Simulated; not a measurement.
**Li_Mg-Sb_O in MgO (Fm-3m), charge −1**

Aim: the structure, spin and electronic states of Li_Mg-Sb_O in MgO (Fm-3m) with charge −1. The model is a cell of 54 host atoms with 1 Mg and 1 O taken out and 1 Li and 1 Sb put in.

Calculated with an electronic-structure code; plane-wave PAW DFT, r2SCAN; relaxation and single points of a defect supercell at fixed charge in a uniform background.

### 1. Starting point

The cell holds 54 atoms: 26 Mg, 26 O, 1 Sb and 1 Li. Its edges and angles: a = 8.925 Å, b = 8.925 Å, c = 8.925 Å, α = 60.0°, β = 60.0°, γ = 60.0°. It derives from MgO (space group Fm-3m). Nearest the centre at fractional (0.583, 0.583, 0.417): Sb28 at 1.05 Å, Li51 at 1.05 Å, Mg45 at 2.35 Å, Mg33 at 2.35 Å, O32 at 2.35 Å, Mg47 at 2.35 Å, Mg35 at 2.35 Å, O44 at 2.35 Å. The cell carries charge −1.

Coordinates:

```xyz
54
Lattice="0.0000 6.3112 6.3112 6.3112 0.0000 6.3112 6.3112 6.3112 0.0000" Properties=species:S:1:pos:R:3 pbc="T T T"
Mg    0.0000    0.0000    0.0000
O     2.1037    2.1037    2.1037
Mg    2.1037    2.1037    0.0000
O     4.2075    4.2075    2.1037
Mg    4.2075    4.2075    0.0000
O     6.3112    6.3112    2.1037
Mg    2.1037    0.0000    2.1037
O     4.2075    2.1037    4.2075
Mg    4.2075    2.1037    2.1037
O     6.3112    4.2075    4.2075
Mg    6.3112    4.2075    2.1037
O     8.4150    6.3112    4.2075
Mg    4.2075    0.0000    4.2075
O     6.3112    2.1037    6.3112
Mg    6.3112    2.1037    4.2075
O     8.4150    4.2075    6.3112
Mg    8.4150    4.2075    4.2075
O    10.5187    6.3112    6.3112
Mg    0.0000    2.1037    2.1037
O     2.1037    4.2075    4.2075
Mg    2.1037    4.2075    2.1037
O     4.2075    6.3112    4.2075
Mg    4.2075    6.3112    2.1037
O     6.3112    8.4150    4.2075
Mg    2.1037    2.1037    4.2075
O     4.2075    4.2075    6.3112
Mg    4.2075    4.2075    4.2075
Sb    6.3112    6.3112    6.3112
Mg    6.3112    6.3112    4.2075
O     8.4150    8.4150    6.3112
Mg    4.2075    2.1037    6.3112
O     6.3112    4.2075    8.4150
Mg    6.3112    4.2075    6.3112
O     8.4150    6.3112    8.4150
Mg    8.4150    6.3112    6.3112
O    10.5187    8.4150    8.4150
Mg    0.0000    4.2075    4.2075
O     2.1037    6.3112    6.3112
Mg    2.1037    6.3112    4.2075
O     4.2075    8.4150    6.3112
Mg    4.2075    8.4150    4.2075
O     6.3112   10.5187    6.3112
Mg    2.1037    4.2075    6.3112
O     4.2075    6.3112    8.4150
Mg    4.2075    6.3112    6.3112
O     6.3112    8.4150    8.4150
Mg    6.3112    8.4150    6.3112
O     8.4150   10.5187    8.4150
Mg    4.2075    4.2075    8.4150
O     6.3112    6.3112   10.5187
Li    6.3112    6.3112    8.4150
O     8.4150    8.4150   10.5187
Mg    8.4150    8.4150    8.4150
O    10.5187   10.5187   10.5187
```

The host's dielectric constants go in as inputs: 3.24 for the electrons alone, 10.37 with the ions, from a response run on this crystal (DFPT, PBEsol) at that run's own cell.

The cell's shortest repeat is 8.9 Å.

The total moment is held at 1 μB.

### 2. Relaxation, r2SCAN

Random displacements of about 0.05 Å break the site symmetry at the start, so that the relaxation can reach a distorted minimum if there is one. Forces are taken at one point at (¼, ¼, ¼). The cell holds 1 electron more than the neutral one, with a uniform background that keeps it neutral on the whole. The electron count is odd, so at least one spin is unpaired; this run locks the moment at 1 μB.

qm1_M1.relax/input.yaml

```yaml
crystal:
  lattice:
    - [0.0, 2.10374764, 2.10374764]
    - [2.10374764, 0.0, 2.10374764]
    - [2.10374764, 2.10374764, 0.0]
  atoms:
    - { symbol: Mg, position: [0.0, 0.0, 0.0] }
    - { symbol: O, position: [0.5, 0.5, 0.5] }
  supercell: [3, 3, 3]
  defects:
    - { substitution: { at: 50, symbol: Li } }
    - { substitution: { at: 27, symbol: Sb } }
total_charge: -1
basis:
  ecutwfc: 500
  xc_grid: 2
hamiltonian:
  xc: r2scan
  pseudopotentials: { kind: paw, paw: { folder: soft_1 } }
kpoints:
  mp_grid: { grid: [1, 1, 1], shift: [0.25, 0.25, 0.25] }
magnetization:
  spin_polarized: true
  initial_magnetization: 1
  spin_locking: { lock_magnetization: hard }
scf:
  occupations: { method: fixed }
  max_iter: 100
output:
  forces: true
  charged_corrections:
    epsilon: 3.24
    static_epsilon: 10.37
    defect_position: [0.583333, 0.583333, 0.416667]
relax:
  f_tol: 0.02
  max_steps: 80
  random_displacement: { amplitude: 0.05, seed: 2254 }
checkpoint:
  write: "../qm1_M1.relax.run"
  compress: false
  write_wavefunctions: true
  write_every: 100000
```

Run with:

```sh
$ dft run input.yaml --threads 4 --pin off --max-ram 7536MiB --backend cpu --events-out ev --progress --plain --runs-dir out
```

Numbers of over 12 decimals in the logs are rounded to 6 here.

What it wrote:

```text
[... repeated set-up lines and file paths are left out, and long positions are rounded to six places ...]
Warning: This run holds its total moment fixed (magnetization.spin_locking.lock_magnetization: hard) and mixes its density by anderson or broyden (scf.mixing.algorithm, typed or taken by auto). [...]
Engine: dft, x86_64-unknown-linux-gnu
Pseudopotentials: kind: paw
Pseudopotential: Mg, paw, valence charge 10, recommended cutoff 500 eV (meta_gga), soft_1/Mg.paw
Pseudopotential: O, paw, valence charge 6, recommended cutoff 500 eV (meta_gga), soft_1/O.paw
Pseudopotential: Sb, paw, valence charge 15, recommended cutoff 500 eV (meta_gga), soft_1/Sb.paw
Pseudopotential: Li, paw, valence charge 3, recommended cutoff 500 eV (meta_gga), soft_1/Li.paw
Functional definition: r2SCAN
  parameter k0 = 0.174
  parameter k1 = 0.065
  parameter a1 = 4.9479
  exchange = r2scan_x(k0 = k0, k1 = k1, a1 = a1)
  correlation = r2scan_c
Crystal: 54 atoms, lattice volume = 502.776 Å³
Basis set: ecut = 500 eV, 12675 PW (Γ), exchange–correlation on 144×144×144 points (8 copies of the dense FFT grid, shifted against one another)
Bands: 272, of which v1, the nominal top of the filled ones, is band 218 counted from 1 (217 counted from 0)
Symmetry: 1 space group operations
k-points: 1
Non-local potential: Mg, projectors of the file, l = 0: 3, l = 1: 2, l = 2: 1
Non-local potential: O, projectors of the file, l = 0: 2, l = 1: 2, l = 2: 1
Non-local potential: Sb, projectors of the file, l = 0: 2, l = 1: 2, l = 2: 2, l = 3: 1
Non-local potential: Li, projectors of the file, l = 0: 3, l = 1: 2, l = 2: 1
PAW form: soft (Blöchl's): semilocal exchange-correlation on the pseudo side does not see the compensation charge
PAW frozen core: Mg, regenerated for the run's functional (the file was generated under x = pbe(κ = 0.804, μ = 0.219515), c = pbe(β = 0.066725))
PAW frozen core: O, regenerated for the run's functional (the file was generated under x = pbe(κ = 0.804, μ = 0.219515), c = pbe(β = 0.066725))
PAW frozen core: Sb, regenerated for the run's functional (the file was generated under x = pbe(κ = 0.804, μ = 0.219515), c = pbe(β = 0.066725))
PAW one-centre angular grid: Mg, 302 points (default); XC on 224 Gauss nodes
PAW one-centre angular grid: O, 302 points (default); XC on 160 Gauss nodes
PAW one-centre angular grid: Sb, 590 points (default); XC on 160 Gauss nodes
PAW one-centre angular grid: Li, 302 points (default); XC on 295 of its mesh's 2161 points in the sphere
Initial density: superposition of atomic densities (chi_scale 0.1, normalization cell, long waves kept (reshape's long-wave potential 0.29 eV rms))
Starting moments: Σ|m| = 1 μB on 54 of 54 sites
Initial wavefunctions: pseudopotential atomic-orbital guess
Functional: x = r2scan, c = r2scan; τ floored in thin density (d = 2e-4 eV/Å³)
SCF iter   1: F=—  HF=-71622.028894 eV  |F-HF|=—  |Δ(HF+E_count)|=         —  Δρ=3.96e-2 (↑3.65e-2 ↓3.96e-2)  dr2=2.30e1  dr2_τ=4.31e-1  dr2_m=1.26e-1  M=1.000 μB ∫|m|=1.055 μB  β_m=1.20  ethr=3.10e-3  ⟨swp⟩=6.0  Hψ=1593  notcnv=0  defer=100
preconditioner: auto → Resta (q_TF=auto, 2.663 Å⁻¹)  ε∞=3.1  [insulator: Δε(μ)=0.160 eV  Ē_g=16.760 eV  n_scr=168 (ndim 8)  ℏωp=24.3 eV  f_vac=0.000  ε∞_Penn≈3.1]
spin=Collinear: Resta preconditioning applied to the charge; magnetization (m = ρ↑ − ρ↓) channel mixes plain (no charge-response kernel on spin).
SCF iter   2: F=—  HF=-71627.036306 eV  |F-HF|=—  |Δ(HF+E_count)|=    5.01e0  Δρ=2.66e-2 (↑2.66e-2 ↓2.59e-2)  dr2=1.13e1  dr2_τ=7.97e-2  dr2_m=1.29e-2  M=1.000 μB ∫|m|=1.189 μB  β_m=1.20  ethr=3.10e-3  ⟨swp⟩=2.5  Hψ=759  notcnv=0  defer=103  κ⁻¹=1.0e0(r=1)
SCF iter   3: F=—  HF=-71629.819392 eV  |F-HF|=—  |Δ(HF+E_count)|=    2.78e0  Δρ=1.02e-2 (↑9.63e-3 ↓1.02e-2)  dr2=1.67e0  dr2_τ=2.39e-2  dr2_m=9.85e-3  M=1.000 μB ∫|m|=1.250 μB  β_m=1.20  ethr=2.60e-3  ⟨swp⟩=3.5  Hψ=1036  notcnv=0  defer=103  κ⁻¹=1.0e-1(r=2)
SCF iter   4: F=—  HF=-71630.761637 eV  |F-HF|=—  |Δ(HF+E_count)|=   9.42e-1  Δρ=4.38e-3 (↑4.04e-3 ↓4.38e-3)  dr2=2.01e-1  dr2_τ=3.40e-3  dr2_m=2.50e-3  M=1.000 μB ∫|m|=1.213 μB  β_m=1.20  ethr=3.85e-4  ⟨swp⟩=3.5  Hψ=971  notcnv=0  defer=105  κ⁻¹=1.6e-2(r=3)
SCF iter   5: F=—  HF=-71630.825616 eV  |F-HF|=—  |Δ(HF+E_count)|=   6.40e-2  Δρ=2.45e-3 (↑2.45e-3 ↓2.31e-3)  dr2=6.08e-2  dr2_τ=9.44e-4  dr2_m=5.66e-4  M=1.000 μB ∫|m|=1.183 μB  β_m=1.20  ethr=4.62e-5  ⟨swp⟩=2.5  Hψ=681  notcnv=0  defer=105  κ⁻¹=2.9e-3(r=4)
SCF iter   6: F=—  HF=-71630.846266 eV  |F-HF|=—  |Δ(HF+E_count)|=   2.06e-2  Δρ=8.01e-4 (↑8.01e-4 ↓7.41e-4)  dr2=7.62e-3  dr2_τ=1.23e-4  dr2_m=2.27e-4  M=1.000 μB ∫|m|=1.181 μB  β_m=1.20  ethr=1.40e-5  ⟨swp⟩=3.0  Hψ=893  notcnv=0  defer=105  κ⁻¹=8.2e-4(r=5)
SCF iter   7: F=—  HF=-71630.851302 eV  |F-HF|=—  |Δ(HF+E_count)|=   5.04e-3  Δρ=3.77e-4 (↑3.36e-4 ↓3.77e-4)  dr2=1.12e-3  dr2_τ=2.75e-5  dr2_m=7.28e-5  M=1.000 μB ∫|m|=1.186 μB  β_m=1.20  ethr=1.75e-6  ⟨swp⟩=2.0  Hψ=746  notcnv=0  defer=105  κ⁻¹=1.7e-4(r=6)
SCF iter   8: F=—  HF=-71630.852264 eV  |F-HF|=—  |Δ(HF+E_count)|=   9.61e-4  Δρ=3.07e-4 (↑1.96e-4 ↓3.07e-4)  dr2=8.32e-4  dr2_τ=1.10e-5  dr2_m=5.03e-5  M=1.000 μB ∫|m|=1.185 μB  β_m=1.20  ethr=2.57e-7  ⟨swp⟩=3.0  Hψ=1051  notcnv=0  defer=105  κ⁻¹=1.5e-5(r=7)
SCF iter   9: F=—  HF=-71630.852490 eV  |F-HF|=—  |Δ(HF+E_count)|=   2.27e-4  Δρ=2.63e-4 (↑1.68e-4 ↓2.63e-4)  dr2=7.43e-4  dr2_τ=7.28e-6  dr2_m=2.66e-5  M=1.000 μB ∫|m|=1.184 μB  β_m=1.20  ethr=1.91e-7  ⟨swp⟩=2.5  Hψ=677  notcnv=0  defer=105  κ⁻¹=2.3e-6(r=8)
SCF iter  10: F=—  HF=-71630.852687 eV  |F-HF|=—  |Δ(HF+E_count)|=   1.97e-4  Δρ=1.29e-4 (↑1.21e-4 ↓1.29e-4)  dr2=2.43e-4  dr2_τ=2.66e-6  dr2_m=1.93e-6  M=1.000 μB ∫|m|=1.184 μB  β_m=1.20  ethr=1.71e-7  ⟨swp⟩=3.0  Hψ=917  notcnv=0  defer=105  κ⁻¹=1.8e-6(r=8)
SCF iter  11: F=—  HF=-71630.852763 eV  |F-HF|=—  |Δ(HF+E_count)|=   7.56e-5  Δρ=8.00e-5 (↑4.07e-5 ↓8.00e-5)  dr2=4.22e-5  dr2_τ=6.93e-7  dr2_m=6.61e-6  M=1.000 μB ∫|m|=1.184 μB  β_m=1.20  ethr=5.59e-8  ⟨swp⟩=3.0  Hψ=970  notcnv=0  defer=105  κ⁻¹=5.9e-6(r=8)
SCF iter  12: F=—  HF=-71630.852796 eV  |F-HF|=—  |Δ(HF+E_count)|=   3.25e-5  Δρ=4.70e-5 (↑2.36e-5 ↓4.70e-5)  dr2=1.55e-5  dr2_τ=2.41e-7  dr2_m=2.02e-6  M=1.000 μB ∫|m|=1.184 μB  β_m=1.20  ethr=9.69e-9  ⟨swp⟩=3.0  Hψ=956  notcnv=0  defer=105  κ⁻¹=4.0e-5(r=8)
SCF iter  13: F=—  HF=-71630.852807 eV  |F-HF|=—  |Δ(HF+E_count)|=   1.18e-5  Δρ=1.95e-5 (↑1.26e-5 ↓1.95e-5)  dr2=3.33e-6  dr2_τ=4.34e-8  dr2_m=3.11e-7  M=1.000 μB ∫|m|=1.184 μB  β_m=1.20  ethr=2.30e-9  ⟨swp⟩=4.5  Hψ=1729  notcnv=0  κ⁻¹=2.3e-5(r=8)
[...]
SCF iter   3: F=—  HF=-71638.398350 eV  |F-HF|=—  |Δ(HF+E_count)|=   3.99e-5  Δρ=6.21e-5 (↑5.99e-5 ↓6.21e-5)  dr2=5.86e-5  dr2_τ=6.04e-7  dr2_m=7.23e-8  M=1.000 μB ∫|m|=1.207 μB  β_m=1.20  ethr=3.39e-8  ⟨swp⟩=2.5  Hψ=856  notcnv=0  defer=92  κ⁻¹=9.1e-2(r=2)
SCF iter   4: F=—  HF=-71638.398922 eV  |F-HF|=—  |Δ(HF+E_count)|=   5.71e-4  Δρ=2.19e-5 (↑2.19e-5 ↓1.68e-5)  dr2=5.39e-6  dr2_τ=5.20e-8  dr2_m=3.97e-7  M=1.000 μB ∫|m|=1.207 μB  β_m=1.20  ethr=1.35e-8  ⟨swp⟩=2.5  Hψ=943  notcnv=0  defer=92  κ⁻¹=1.1e-2(r=3)
SCF iter   5: F=—  HF=-71638.398925 eV  |F-HF|=—  |Δ(HF+E_count)|=   3.21e-6  Δρ=1.14e-5 (↑7.20e-6 ↓1.14e-5)  dr2=1.24e-6  dr2_τ=1.07e-8  dr2_m=1.04e-7  M=1.000 μB ∫|m|=1.207 μB  β_m=1.20  ethr=1.24e-9  ⟨swp⟩=3.0  Hψ=997  notcnv=0  defer=92  κ⁻¹=1.2e-3(r=4)
SCF iter   6: F=—  HF=-71638.398925 eV  |F-HF|=—  |Δ(HF+E_count)|=   4.63e-7  Δρ=8.67e-6 (↑5.26e-6 ↓8.67e-6)  dr2=8.79e-7  dr2_τ=4.67e-9  dr2_m=3.38e-8  M=1.000 μB ∫|m|=1.207 μB  β_m=1.20  ethr=2.86e-10  ⟨swp⟩=3.0  Hψ=918  notcnv=0  defer=92  κ⁻¹=3.5e-4(r=5)
SCF iter   7: F=—  HF=-71638.398925 eV  |F-HF|=—  |Δ(HF+E_count)|=   1.76e-7  Δρ=3.70e-6 (↑3.59e-6 ↓3.70e-6)  dr2=2.39e-7  dr2_τ=1.42e-9  dr2_m=3.06e-9  M=1.000 μB ∫|m|=1.207 μB  β_m=1.20  ethr=2.02e-10  ⟨swp⟩=2.5  Hψ=917  notcnv=0  defer=92  κ⁻¹=1.3e-4(r=6)
SCF iter   8: F=—  HF=-71638.398925 eV  |F-HF|=—  |Δ(HF+E_count)|=   2.92e-8  Δρ=1.31e-6 (↑1.20e-6 ↓1.31e-6)  dr2=1.96e-8  dr2_τ=3.16e-10  dr2_m=1.17e-9  M=1.000 μB ∫|m|=1.207 μB  β_m=1.20  ethr=2.30e-11  ⟨swp⟩=4.0  Hψ=1647  notcnv=0  κ⁻¹=4.7e-5(r=7)
SCF iter   9: F=-71638.398925 eV  HF=-71638.398925 eV  |F-HF|=2.97e-9  |Δ(HF+E_count)|=   8.25e-9  Δρ=8.61e-7 (↑7.34e-7 ↓8.61e-7)  dr2=7.18e-9  dr2_τ=1.34e-10  dr2_m=3.98e-10  M=1.000 μB ∫|m|=1.207 μB  ethr=4.50e-12  ⟨swp⟩=3.5  Hψ=1292  notcnv=0
SCF 11 converged in 9 iterations: F = -71638.398925 eV  dr2 = 7.18e-9
relax step  11: F+E_penalty+E_count = -71638.39892548 eV  Δ(F+E_penalty+E_count) = -2.207e-4 eV  max|allowed force component| = 4.553e-3 eV/Å  Δτ_max = 0.0092 Å  (9 SCF iters, accepted)
NSCF: frozen V_eff on 1 k-points
the band table was solved once a step of the walk had ended and its energy, with any forces and stress, was formed, with the checks that follow a solve (2266 applications of the Hamiltonian). They found nothing against the state; [...]
iter 1 solved again at ethr=1.65e-12 eV; its pass at ethr=3.10e-3 eV (dr2=7.19e-9 eV) is discarded
SCF iter   1: F=—  HF=-71638.398925 eV  |F-HF|=—  |Δ(HF+E_count)|=         —  Δρ=8.61e-7 (↑7.34e-7 ↓8.61e-7)  dr2=7.17e-9  dr2_τ=1.34e-10  dr2_m=3.99e-10  M=1.000 μB ∫|m|=1.207 μB  β_m=1.20  ethr=1.65e-12  ⟨swp⟩=2.0  Hψ=1651  notcnv=0
SCF iter   2: F=-71638.398925 eV  HF=-71638.398925 eV  |F-HF|=8.44e-10  |Δ(HF+E_count)|=   3.43e-9  Δρ=7.07e-7 (↑5.24e-7 ↓7.07e-7)  dr2=5.61e-9  dr2_τ=7.03e-11  dr2_m=1.55e-10  M=1.000 μB ∫|m|=1.207 μB  ethr=1.65e-12  ⟨swp⟩=3.0  Hψ=1150  notcnv=0
SCF 12 converged in 2 iterations: F = -71638.398925 eV  dr2 = 5.61e-9
NSCF: frozen V_eff on 1 k-points
the band table was solved once a step of the walk had ended and its energy, with any forces and stress, was formed, with the checks that follow a solve (1601 applications of the Hamiltonian). They found nothing against the state; [...]
SCF converged after 2 iterations
Stability not checked: this state was not tested for a lower state beside it, because the mixer in use, unlike msr1, does not test its closes by its own steps (another_mixer; see scf.mixing.algorithm and scf.lower_state_search)
Magnetization: 1.0000 μB (218.0000 up, 217.0000 down)
Absolute magnetization: 1.2059 μB (∫|ρ↑−ρ↓|, with the PAW one-centre terms)
Spin contamination: 0.0067 ħ² per cell (⟨S²⟩ above its minimum at these occupations)
Per-site moments (μB) at R_I (Å): [(-2.4924203494580586e-6, 0.835605), (-0.000760641, 0.863071), (5.148145311711809e-6, 0.833069), [... 51 left out ...]
Free energy (F): -71638.398925 eV
Harris-Foulkes:  -71638.398925 eV  (|F-HF|=8.44e-10)
Internal energy: -71638.398925 eV  (E = F + TS)
E sigma→0 (E₀):  -71638.398925 eV
Fermi energy:    11.239277 (↑ 11.067617, ↓ 11.239277) eV
--- Per-component energies (eV) ---
  E_band       = -8179.049085
  E_kinetic    = 6591.632352
  E_local      = -45472.085109  (includes V_loc(G=0)·N_el)
  E_nonlocal   = 6794.433230
  E_hartree    = 15283.550100
  E_xc         = -2687.458437
  E_vxc        = -3834.300879  (∫ρ·V_xc dr)
  E_paw        = -16792.119148  (= ΣΔE_a)
  E_vpaw       = -3068.845948  (= ΣTr[D̂ρ^β])
  E_aug_tail   = 0.007096  (compensation charges beyond the density's cutoff)
  E_vtau       = 243.010013  (kinetic-family band-sum trace: ∫τ·v_τ [+ j·A + Jᵃ·Aᵃ] dr)
  E_ewald      = -35355.353187
  E_core_change = -1.005822  (= ΣΔE_core)
  E_smearing   = -0.000000  (= −TS)
  E_closure    = 0.000000  (closes the sum)
  E_deformation_potential = -18.886256  (in the stress; not in F)
  Σ components = -71638.398925   (vs F -71638.398925, Δ=0.00e0)
--- Forces (eV/Å), atoms counted from 1 ---
  atom   1  Mg    -0.00016010    -0.00124481    -0.00321827
  atom   2  O      0.00077830     0.00144352    -0.00000196
  [... 25 atoms left out ...]
  atom  28  Sb    -0.00113881     0.00428524     0.00247063
  [... 3 atoms left out ...]
  atom  32  O      0.00047849    -0.00114324     0.00126339
  atom  33  Mg    -0.00052674    -0.00015852     0.00035108
  atom  34  O      0.00043078     0.00125430    -0.00137409
  atom  35  Mg    -0.00173437     0.00108140     0.00249569
  [... 8 atoms left out ...]
  atom  44  O      0.00239303     0.00072304    -0.00320847
  atom  45  Mg     0.00043680     0.00077663     0.00178588
  atom  46  O     -0.00047342     0.00113808    -0.00322634
  atom  47  Mg    -0.00052484    -0.00179677     0.00325395
  [... 3 atoms left out ...]
  atom  51  Li     0.00115269    -0.00406811     0.00039598
  [... 3 atoms left out ...]
  max |Σ_I F_I| component: 1.40e-2 eV/Å
--- Charged-cell corrections in eV (Makov–Payne, q = -1.000 e, ε = 10.370) ---
  F (periodic)     = -71638.398925  (uncorrected; the corrections below are reported, never added to it)
  E_corr1          = +0.252188  (monopole, q²α_M/2εL)
  F Makov-Payne    = -71638.146737  (F + E_corr1; no measured alignment; for a localised charge, not one spread in a band: unchecked)
  no potential alignment in this run, which stands beside a crystal: run the host's input off dft write-host-input, and read the two finished runs by dft place-levels (neither reads a slab, a wire or a sheet, whose cell leaves a vacuum)
--- Band table (eV) ---
  k-point 0 ↑: bands = ["-67.1662", "-66.9950", "-66.9935", "-66.9916", [... 264 left out ...] "21.6816", "21.6927", "21.7326", "21.8687"]
  k-point 0 ↓: bands = ["-67.1559", "-66.9952", "-66.9936", "-66.9916", [... 264 left out ...] "21.7136", "21.7189", "21.7527", "21.8883"]
--- Relaxed structure (11 steps of the walk, 11 accepted, 0 SCFs on fresh bases) ---
  F+E_penalty+E_count = -71638.39892548 eV   max|allowed force component| = 4.553e-3 eV/Å
  atoms:
    - { symbol: Mg, position: [-0.002352, -0.001228, -0.000329] }
    - { symbol: O, position: [0.165309, 0.166409, 0.164241] }
    [... 25 atoms left out ...]
    - { symbol: Sb, position: [0.525925, 0.527128, 0.467069] }
    [... 3 atoms left out ...]
    - { symbol: O, position: [0.486968, 0.848444, 0.151236] }
    - { symbol: Mg, position: [0.304494, 0.686244, 0.315470] }
    - { symbol: O, position: [0.496159, 0.850830, 0.506106] }
    - { symbol: Mg, position: [0.310940, 0.686718, 0.686210] }
    [... 8 atoms left out ...]
    - { symbol: O, position: [0.847464, 0.488101, 0.151106] }
    - { symbol: Mg, position: [0.685109, 0.305702, 0.315414] }
    - { symbol: O, position: [0.849748, 0.497314, 0.506086] }
    - { symbol: Mg, position: [0.685587, 0.312132, 0.686199] }
    [... 3 atoms left out ...]
    - { symbol: Li, position: [0.700786, 0.701389, 0.349567] }
    [... 3 atoms left out ...]
```

Elapsed: 5.5 min, on 4 threads of Intel Xeon Platinum 8259CL at 2.50GHz (Skylake/Cascade Lake), shared host; peak memory 2.6 GiB.

Relaxation path:

```
step  energy less that of the first step (eV)  largest force component (eV/Å)
   1                                   0.0000                          8.6292
   2                                  -6.1428                          2.1737
   3                                  -7.3114                          0.4720
   4                                  -7.4537                          0.2318
   5                                  -7.4726                          0.7022
   6                                  -7.4980                          0.2773
   7                                  -7.5124                          0.2621
   8                                  -7.5397                          0.0672
   9                                  -7.5454                          0.0402
  10                                  -7.5459                          0.0289
  11                                  -7.5461                          0.0046
```

The atoms that moved most (Å, from the sites as typed, ahead of the random displacement, the mean shift of all atoms taken out):

```csv
atom,dx,dy,dz,length
Li51,0.320,0.324,0.435,0.629
Sb28,-0.038,-0.038,0.335,0.339
Mg33,0.010,-0.289,-0.058,0.295
Mg45,-0.289,0.009,-0.058,0.295
Mg35,0.249,-0.012,-0.015,0.249
Mg47,-0.012,0.249,-0.014,0.249
O44,-0.175,-0.003,0.014,0.175
O32,-0.003,-0.174,0.013,0.174
```

The largest force component ends at 0.0046 eV/Å, within the tolerance of 0.02 eV/Å. The energy fell by 7.55 eV, counted from the randomly displaced start.

Neighbours of the ideal centre at the end:

```csv
atom,distance (Å)
Sb28,0.719
Li51,1.554
O44,2.514
O46,2.518
O32,2.520
O34,2.524
Mg47,2.577
Mg35,2.584
Mg45,2.636
Mg33,2.643
```

[end of part 1 of 2]

[Logs are printed without paths, hosts, clocks, repeated set-up lines and the standing remarks that a program may print on its own settings, such as how far it seeks lower states.]

[Hosts, paths, dates, database ids (printed as entryN), source tags and the programs' standing remarks are cut or masked in the printed files.]

[A defect's name tells the site on which it was built; relaxed atoms can leave that site.]

[For some hosts the program warned that the k-mesh of the response run may be too coarse for force constants and the static dielectric constant; such warnings are not shown here.]
